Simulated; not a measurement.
# GaN (F-43m): in-plane stress against strain, fitted and tested on a withheld row

System: GaN (F-43m), 1 N and 1 Ga in the cell. From the study “GaN (F-43m): modes against biaxial strain in the (111) plane”.

Method: DFT PBE, scalar-relativistic, plane waves, PAW; PAW set soft_1. Settings shared by all rows: cutoff 420 eV. Only the zone centre was solved, so an instability at another wavevector cannot show here.

Stress is positive in compression; energies are extrapolated to zero smearing, and E0 is that at rest; the axis is the normal of the plane; the edges not held and the atoms are relaxed in each cell.

Computed values, one withheld:

```csv
strain (%),in-plane stress (GPa)
-4,18.97
-3,13.74
-2,8.84
-1,4.26
0,0.01
1,?
2,-7.54
3,-10.83
4,-13.81
```

Q: Choose a law, fit it, and give the withheld in-plane stress (strain = 1 %).

**Law.** Hooke's law makes the stress proportional to the strain at first, and higher-order elasticity bends the line, so a cubic is fitted; stress is positive in compression. In symbols, σ = c0 + c1 x + c2 x² + c3 x³, x in %, with in-plane stress in GPa.

**Fit.** Least squares on 8 rows gives c0 = 0.0076522, c1 = -4.093, c2 = 0.16077 and c3 = -2.7464e-4.

```csv
strain (%),computed,fit,computed − fit
-4,18.97,18.970,0.000
-3,13.74,13.741,-0.001
-2,8.84,8.839,0.001
-1,4.26,4.262,-0.002
0,0.01,0.008,0.002
2,-7.54,-7.537,-0.003
3,-10.83,-10.832,0.002
4,-13.81,-13.810,0.000
```

The slope at zero strain gives a biaxial modulus of −100 c1 = 409 GPa in the (111) plane.

**Prediction.** At strain = 1 % the law predicts -3.925 GPa. The computed value is -3.93 GPa, within one unit of its last digit of the prediction. The row lies between fitted rows, so this is an interpolation. The miss is of the size of the rounding of the printed values.

Wall times in the study that this comes from, which may hold more runs than are used here (PBE, GaN, 2 atoms, cutoff 420 eV), all on 4 threads of Arm Neoverse V2, shared host:

| run | k-mesh | runs | wall time |
| --- | --- | --- | --- |
| cell relaxation | 10×10×10 | 1 | 3.2 s |
| cell relaxation | 16×16×16 | 9 | 2.5 to 20 s each |
| DFPT phonons | 16×16×16 | 9 | 37 to 52 s each |

[Logs are printed without paths, hosts, clocks, repeated set-up lines and the standing remarks that a program may print on its own settings, such as how far it seeks lower states.]

[Hosts, paths, dates, database ids (printed as entryN), source tags and the programs' standing remarks are cut or masked in the printed files.]
